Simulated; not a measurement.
Entries from a set of simulations; values are calculated unless marked as measured.

```json
{"subject": "NbN (P6_3/mmc): phonons and vibrational spectra", "lattice_ang": [[2.9586, 0.0, 0.0], [-1.4793, 2.5622, 0.0], [0.0, 0.0, 5.5069]], "atoms": [["Nb", 0.3333, 0.6667, 0.25], ["Nb", 0.6667, 0.3333, 0.75], ["N", 0.0, 1.0, 0.0], ["N", 0.0, 1.0, 0.5]], "method": "DFT PBEsol, scalar-relativistic, plane waves, PAW", "program": "unnamed code", "settings_of_one_run": "cutoff 420 eV, 21×21×10 k-mesh, 3×3×2 q-mesh, Methfessel-Paxton occupations, smearing width 0.2 eV", "cost": "4 runs, 8.1 min in all on 8 threads of Arm Neoverse V2, shared host (the runs of this entry)", "notes": "The program’s warnings: phonon interpolation lacks quadrupole term. With no gap, or one that is small against the smearing, the frequencies hang on the k mesh and the smearing, most of all near Kohn anomalies. The q mesh stands for a supercell only 8.9 Å across, so branches between the solved wavevectors are rough. These are harmonic frequencies at zero temperature: anharmonic shifts, linewidths and thermal expansion are left out.", "results": {"space_group_after_relaxation_within_0p01_a": "P6_3/mmc", "volume_per_atom": "10.4 Å³", "electronic_character": "no gap on this mesh", "highest_optical_mode_at_the_zone_centre_no_lo_to_term": "662 cm⁻¹", "lowest_optical_zone_centre_mode": "176 cm⁻¹", "lowest_mode_on_the_q_mesh_acoustic_modes_at_gamma_apart": "133 cm⁻¹", "highest_frequency_on_the_path_or_at_a_solved_wavevector": "662 cm⁻¹", "zero_point_energy_per_atom": "73.6 meV", "heat_capacity_at_300_k": "18.3 J/(mol atoms K)", "vibrational_entropy_at_300_k": "15.3 J/(mol atoms K)", "debye_temperature_second_moment": "796 K", "imaginary_modes_on_the_3x3x2_q_mesh": "none"}}
```

[Logs are printed without paths, hosts, clocks, repeated set-up lines and the standing remarks that a program may print on its own settings, such as how far it seeks lower states.]

[Hosts, paths, dates, database ids (printed as entryN), source tags and the programs' standing remarks are cut or masked in the printed files.]
